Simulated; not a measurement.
# Charge state +2 of F_N in GaN (F-43m), part 2 of 2

Aim: the structure, spin and electronic states of F_N in GaN (F-43m) with charge +2. The model is a cell of 54 host atoms with 1 N taken out and 1 F put in.

Plane-wave PAW DFT, r2SCAN; relaxation and single points of a defect supercell at fixed charge in a uniform background.

So far: The starting structure; Geometry, r2SCAN.

**3. Single point on the relaxed structure**

Level of this step: plane-wave PAW DFT, r2SCAN; single point of a charged defect supercell on the structure relaxed with r2SCAN; PAW set soft_1.

This run also reports how far each state near the gap is spread.

Contents of qp2.point/input.yaml:

```yaml
crystal:
  checkpoint: "../qp2.relax.run"
  host: checkpoint
total_charge: 2
basis:
  ecutwfc: 500
  xc_grid: 2
hamiltonian:
  xc: r2scan
  pseudopotentials: { kind: paw, paw: { folder: soft_1 } }
kpoints:
  mp_grid: { grid: [2, 2, 2], shift: [0.5, 0.5, 0.5] }
scf:
  occupations: { method: fixed }
  max_iter: 60
output:
  forces: true
  eigenvalues: true
  charged_corrections:
    epsilon: 6.0
    static_epsilon: 10.56
    defect_position: [0.416667, 0.416667, 0.416667]
  eigenstates: { localisation: true }
  populations: true
  band_densities: [{ bands: [v1, v1] }, { bands: [c1, c1] }]
  write_density: true
  write_potential: true
  volumetric_format: npy
checkpoint:
  read: "../qp2.relax.run"
  write: "../qp2.point.run"
  compress: false
  write_wavefunctions: false
  write_every: 100000
```

The run is started by

```console
$ dft run input.yaml --threads 4 --pin off --max-ram 15073MiB --backend cpu --events-out ev --progress --plain --runs-dir out
```

Numbers of over 12 decimals in the logs are rounded to 6 here.

The log of the run:

```text
[...]
Warning: the atoms were moved onto the symmetric positions of the space group found under crystal.symmetry.tolerance 1.0e-5 (fractional; [...]
Warning: at least one further symmetry operation maps every atom of the structure, as the run holds it, onto an atom to within 2.70e-5 (fractional), and is not used: no operation is sought that the atoms, as the run holds them, miss by more than 2.00e-5, [...]
Warning: checkpoint.read: the run can stay near the saved state's solution: 36 site(s) moved relative to the saved geometry (max |Δs| = 4.991e-6 fractional); [...]
crystal.checkpoint: the structure is that of <dir>, a `relax` run, at its step 6: its result, under r2scan at a charge of 2 e; 54 atoms read, 0 with a starting moment; crystal.structure_sha256 for this input is
[...]
Crystal: 54 atoms, lattice volume = 614.353 Å³
Basis set: ecut = 500 eV, 15593 PW (Γ), exchange–correlation on 144×144×144 points (8 copies of the dense FFT grid, shifted against one another)
Bands: 297, of which v1, the nominal top of the filled ones, is band 243 counted from 1 (242 counted from 0)
Symmetry: 2 space group operations
[...]
k-points: 3 of 8 (time reversal used)
[...]
SCF iter   1: F=—  HF=-113207.411710 eV  |F-HF|=—  |Δ(HF+E_count)|=         —  Δρ=7.56e-7  dr2=3.82e-9  dr2_τ=2.42e-7  ethr=1.77e-8  ⟨swp⟩=3.0  Hψ=4996  notcnv=0  defer=156
eigensolver tolerance schedule: the retry pair's looser diagonalisation over-reported the residual by 22548.87 of it (diagonalisation noise at 0.15 of the residual, at the tolerance the schedule requests for it); [...]
[...]
SCF iter   2: F=-113207.411710 eV  HF=-113207.411710 eV  |F-HF|=4.37e-11  |Δ(HF+E_count)|=   1.24e-7  Δρ=4.88e-7  dr2=1.76e-9  dr2_τ=6.95e-11  ethr=1.00e-12  ⟨swp⟩=11.7  Hψ=6663  notcnv=0
SCF 1 converged in 2 iterations: F = -113207.411710 eV  dr2 = 1.76e-9
[...]
SCF converged after 2 iterations
Free energy (F): -113207.411710 eV
[...]
Internal energy: -113207.411710 eV  (E = F + TS)
E sigma→0 (E₀):  -113207.411710 eV
Fermi energy:    9.328023 eV
[...]
--- Forces (eV/Å), atoms counted from 1 ---
  atom   1  Ga     0.00000493    -0.00005500    -0.00005500
  atom   2  N      0.00008776    -0.00002498    -0.00002498
  [... 21 atoms left out ...]
  atom  24  N     -0.00014351    -0.00011040    -0.00003358
  [... 2 atoms left out ...]
  atom  27  Ga    -0.00008806     0.00007295     0.00007295
  atom  28  F     -0.00043369    -0.00002085    -0.00002085
  atom  29  Ga     0.00007615     0.00004319    -0.00010345
  atom  30  N      0.00061182     0.00047488     0.00026441
  [... 2 atoms left out ...]
  atom  33  Ga     0.00007615    -0.00010345     0.00004319
  atom  34  N      0.00061182     0.00026441     0.00047488
  [... 5 atoms left out ...]
  atom  40  N     -0.00008865    -0.00012496    -0.00005042
  [... 4 atoms left out ...]
  atom  45  Ga    -0.00009277     0.00010126     0.00010126
  atom  46  N      0.00013009     0.00060050     0.00060050
  [... 8 atoms left out ...]
  max |Σ_I F_I| component: 2.12e-3 eV/Å
--- Charged-cell corrections in eV (Makov–Payne, q = +2.000 e, ε = 6.000 of the electrons, 10.560 with the ions) ---
[...]
E_corr1          = +1.630788  (monopole, q²α_M/2εL)
  F Makov-Payne    = n/a  (the rows are of the electrons' constant alone; dft place-levels tells what screens the charge)
[...]
--- Band table (eV) ---
[...]
[... further k-points left out ...]
--- Löwdin populations: 54 sites ---
  site symbol       q [e]
     0     Ga     12.1373
     1      N      5.7858
  [... 21 atoms left out ...]
    23      N      5.7838
  [... 2 atoms left out ...]
    26     Ga     12.0699
    27      F      7.4034
    28     Ga     12.0704
    29      N      5.7840
  [... 2 atoms left out ...]
    32     Ga     12.0704
    33      N      5.7840
  [... 5 atoms left out ...]
    39      N      5.7838
  [... 4 atoms left out ...]
    44     Ga     12.0705
    45      N      5.7840
  [... 8 atoms left out ...]
  spilling = 0.001600 (of n_electrons = 486.000000)
--- Band densities, each state counted as filled ---
  window                                       electrons  max residual (eV)  cut levels
  bands: [v1, v1]                               2.000000             2.4e-9           1
  bands: [c1, c1]                               2.000000             5.1e-5           0
```

It took 59 s on 4 threads of Intel Xeon Platinum 8375C at 2.90GHz (Ice Lake), shared host; peak memory 3.5 GiB; 3.5 min of CPU time.

From eigenstates.tsv, first k-point; energies on the run's zero. The participation number counts the atoms that a state is spread over, of 54; bands count from 0.

```
spin  band  energy (eV)  occupation  participation  largest share on  share
both   237        8.648        2.00           32.3               N18   0.05
both   238        8.664        2.00           25.7               N54   0.08
both   239        8.857        2.00           33.9               N38   0.05
both   240        8.857        2.00           33.9                N6   0.04
both   241        9.328        2.00           28.9               N36   0.05
both   242        9.328        2.00           28.9               N38   0.05
both   243       11.913        0.00           38.4               F28   0.07
both   244       13.043        0.00           28.1               F28   0.09
both   245       13.814        0.00           43.2              Ga27   0.07
both   246       14.051        0.00           41.9              Ga45   0.06
both   247       14.051        0.00           41.9              Ga19   0.05
```

Under r2SCAN at the first k-point of a 2×2×2 shifted mesh, the highest filled state is spread over 29 of 54 atoms, and the lowest empty one, 2.58 eV above it, is spread over 38 of 54 atoms.

Valence electrons by atom (Löwdin), nearest atoms first, with the excess over far atoms of the same element, which can also hold differences between inequivalent host sites (the log counts sites from 0):

```csv
atom,distance from the centre (Å),electrons,excess
F28,0.01,7.403,-
Ga29,2.19,12.070,-0.068
Ga45,2.19,12.070,-0.068
Ga33,2.19,12.070,-0.068
Ga27,2.19,12.070,-0.069
N30,3.17,5.784,-0.004
N46,3.17,5.784,-0.004
N24,3.17,5.784,-0.004
```

Smooth density of the highest filled band in the ac plane at fractional y = 0.417, through the centre, with atoms of N and F within 0.45 Å of it.

Ten steps, logarithmic in the rise over the least value, from '0' (0.00 × 1e-2 Å⁻³) to '9' (3.79 × 1e-2 Å⁻³), each cell a mean:
```
113454323101344334201333113
100122111100011123321011001
221000012221000124442100012
553100024553100135765210013
676310024786321025898421013
577531013688753113699753102
136863211356985310358985310
014664321124775332026876432
201343321112344334202454334
210012211000112122310122212
432000000000000023432000013
665200000000000024665200024
798410000132000014798410013
578531000144200012578531001
148863100003410001248963100
036764210000210001136764211
102444211000000011112443213
210122111100000112210121112
432000023321000123321000024
664200024553100024553100135
897420024785321013676310025
699752003688753102577531013
358985201356985310136863101
136876321014675322014664211
```
Columns run along a (9.5 Å), rows up along c (9.5 Å). Atoms in or near the plane, at fractional coordinates: N at (0.08, 0.08), N at (0.08, 0.42), N at (0.08, 0.75), N at (0.42, 0.08), F at (0.42, 0.42), N at (0.42, 0.75), N at (0.75, 0.08), N at (0.75, 0.42), N at (0.75, 0.75).

Smooth density of the lowest empty band in the ac plane at fractional y = 0.417, through the centre, with atoms of N and F within 0.45 Å of it.

Values in Å⁻³, 13 rows by 16 columns, each cell a mean:
```
0.00 0.00 0.00 0.00 0.00 0.01 0.01 0.01 0.00 0.00 0.00 0.00 0.00 0.00 0.01 0.01
0.01 0.00 0.00 0.00 0.00 0.00 0.01 0.01 0.00 0.00 0.00 0.00 0.00 0.00 0.00 0.01
0.02 0.02 0.01 0.00 0.00 0.01 0.02 0.01 0.00 0.00 0.00 0.01 0.01 0.00 0.00 0.00
0.00 0.04 0.04 0.00 0.00 0.01 0.05 0.03 0.00 0.00 0.00 0.01 0.01 0.00 0.00 0.00
0.00 0.00 0.01 0.00 0.02 0.03 0.01 0.01 0.00 0.00 0.00 0.00 0.00 0.00 0.00 0.00
0.00 0.00 0.00 0.01 0.02 0.03 0.02 0.01 0.00 0.00 0.00 0.00 0.00 0.00 0.00 0.00
0.01 0.01 0.00 0.01 0.01 0.01 0.02 0.01 0.01 0.00 0.00 0.01 0.00 0.00 0.00 0.00
0.02 0.05 0.03 0.01 0.02 0.01 0.12 0.07 0.01 0.02 0.01 0.05 0.03 0.01 0.01 0.01
0.01 0.01 0.01 0.00 0.03 0.04 0.02 0.02 0.01 0.03 0.02 0.01 0.01 0.00 0.01 0.01
0.00 0.00 0.00 0.00 0.01 0.02 0.02 0.01 0.01 0.02 0.02 0.01 0.00 0.00 0.00 0.00
0.00 0.00 0.00 0.00 0.00 0.01 0.01 0.01 0.01 0.00 0.00 0.01 0.00 0.00 0.00 0.00
0.01 0.01 0.00 0.00 0.00 0.01 0.05 0.03 0.00 0.00 0.01 0.05 0.03 0.00 0.00 0.00
0.00 0.01 0.00 0.00 0.00 0.01 0.01 0.01 0.00 0.00 0.00 0.00 0.02 0.01 0.00 0.00
```
Columns run along a (9.5 Å), rows up along c (9.5 Å). Atoms in or near the plane, at fractional coordinates: N at (0.08, 0.08), N at (0.08, 0.42), N at (0.08, 0.75), N at (0.42, 0.08), F at (0.42, 0.42), N at (0.42, 0.75), N at (0.75, 0.08), N at (0.75, 0.42), N at (0.75, 0.75).

Electrostatic potential energy in the ac plane at fractional y = 0.417, through the centre, with atoms of N and F within 0.45 Å of it. With pseudopotentials it is smooth inside the atoms' cores, unlike the true potential.

Ten even steps from '_' (-38 eV) to '@' (13 eV), each cell a mean:
```
%%##@@@@@@@@##%%@@%%##@@@@@@@@####@@%%##@@@@@@@@####@@
####%%@@@@@@@@########%%@@@@@@@@########%%@@@@@@@@####
##%%%%@@@@@@@@@@%%##%%%%@@@@@@@@@@%%##%%%%@@@@@@@@@@%%
%%%%%%@@@@@@@@@@@@%%%%%%@@@@@@@@@@@@%%##%%@@@@@@@@@@@@
++::--##@@@@@@@@@@**::--##@@@@@@@@@@++::--##@@@@@@@@@@
**____..##%%%%%%%%**____..##@@@@@@@@**____..##@@@@@@@@
%%==____++%%######%%==____++%%######%%==____++%%####%%
##%%**++**%%########%%**++**%%####%%##%%**++##%%######
####@@@@@@@@%%######%%@@@@@@@@%%##@@%%##@@@@@@@@####@@
####%%@@@@@@@@%%####%%@@@@@@@@@@########%%@@@@@@@@####
##%%@@@@@@@@@@@@@@%%%%@@@@@@@@@@@@%%##%%@@@@@@@@@@@@%%
%%##%%@@@@@@@@@@@@%%%%@@@@@@@@@@@@@@%%##%%@@@@@@@@@@@@
++::--##@@@@@@@@@@++::--##@@@@@@@@@@++::--##@@@@@@@@@@
**____..##@@@@@@@@**..__..##@@@@@@@@**____..##@@@@@@@@
%%==____++%%%%%%%%%%==__..++@@%%%%%%%%==____++%%######
##%%**++##%%######%%%%**++##@@%%######%%**++##%%####%%
%%##@@@@@@%%########%%@@@@@@@@%%########%%@@@@@@####@@
####%%@@@@@@%%########@@@@@@@@@@%%########@@@@@@@@####
##%%%%@@@@@@@@%%####%%@@@@@@@@@@@@%%####%%@@@@@@@@@@%%
%%##%%@@@@@@@@@@@@%%##%%@@@@@@@@@@@@%%##%%@@@@@@@@@@@@
++::--##@@@@@@@@@@++::--##@@@@@@@@@@++::--##@@@@@@@@@@
**____..##@@@@@@@@**____..##@@@@@@@@**____..##@@@@@@@@
%%==____++%%######%%==____++%%%%##%%%%==____++%%######
##%%**++##%%####%%##%%**++**%%########%%**++##%%####%%
```
Columns run along a (9.5 Å; values clipped at the 3rd and 97th percentile), rows up along c (9.5 Å). Atoms in or near the plane, at fractional coordinates: N at (0.08, 0.08), N at (0.08, 0.42), N at (0.08, 0.75), N at (0.42, 0.08), F at (0.42, 0.42), N at (0.42, 0.75), N at (0.75, 0.08), N at (0.75, 0.42), N at (0.75, 0.75).

From the caveats of place-levels on the r2SCAN run of this state at a 2×2×2 shifted mesh, each cut to its opening words:

- charge +2: it parts from the run at its places by a charge that spreads by about 1.8 Å along one vector (1.3 Å or more is wide), by its potential at epsilon 6, taken for [...]
- charge +2: its alignment with the host at atomic sites is doubtful: the mean over the far sites moves by -0.2515 eV from their farther parts to their nearer, more than [...]

**4. Results**

| Item | Value |
| --- | --- |
| charge | +2 |
| total moment | none, the run has no spin polarisation |
| energy gained in the first finished relaxation of this state as set up | 3.29 eV, from the randomly displaced start |
| largest displacement from the ideal sites | 0.24 Å |
| neighbours of F28 | Ga 2.19, Ga 2.19, Ga 2.19, Ga 2.19, N 3.18, N 3.18, N 3.18, N 3.18, N 3.18, N 3.18, N 3.18, N 3.18, N 3.18, N 3.18 Å |
| move of F28 off its site | 0.00 Å |
| highest filled state at the first k-point | spread over 29 of 54 atoms |
| lowest empty state at the first k-point | 2.58 eV above it, spread over 38 of 54 atoms |

At charge +2 the cell relaxes by 3.29 eV from its start (a figure that depends in part on that start) in its first finished relaxation; after the last one (r2SCAN) atoms stand up to 0.24 Å from the ideal sites; at the first k-point the highest filled state is spread over 29 of 54 atoms and the lowest empty one lies 2.58 eV above it. place-levels (r2SCAN) holds charge +2 at 0 μB, and puts (+2/+1) at 2.28 eV (no change of the lowest state) above the valence top, with a gap of 2.17 eV. The energy fell by 3.290 eV from the randomly displaced start; against the sites as typed, Ga33 ends farthest off, by 0.24 Å, once the mean shift is taken out. Against a neutral run at the same places, place-levels reads the difference in charge as wide (1.80 Å where it is widest against the cell, wide from 1.35 Å); the carrier so read can be that of either run. Limits: r2SCAN makes the gap too small and tends to spread out bound carriers.

[Logs are printed without paths, hosts, clocks, repeated set-up lines and the standing remarks that a program may print on its own settings, such as how far it seeks lower states.]

[Hosts, paths, dates, database ids (printed as entryN), source tags and the programs' standing remarks are cut or masked in the printed files.]

[A defect's name tells the site on which it was built; relaxed atoms can leave that site.]

[For some hosts the program warned that the k-mesh of the response run may be too coarse for force constants and the static dielectric constant; such warnings are not shown here.]
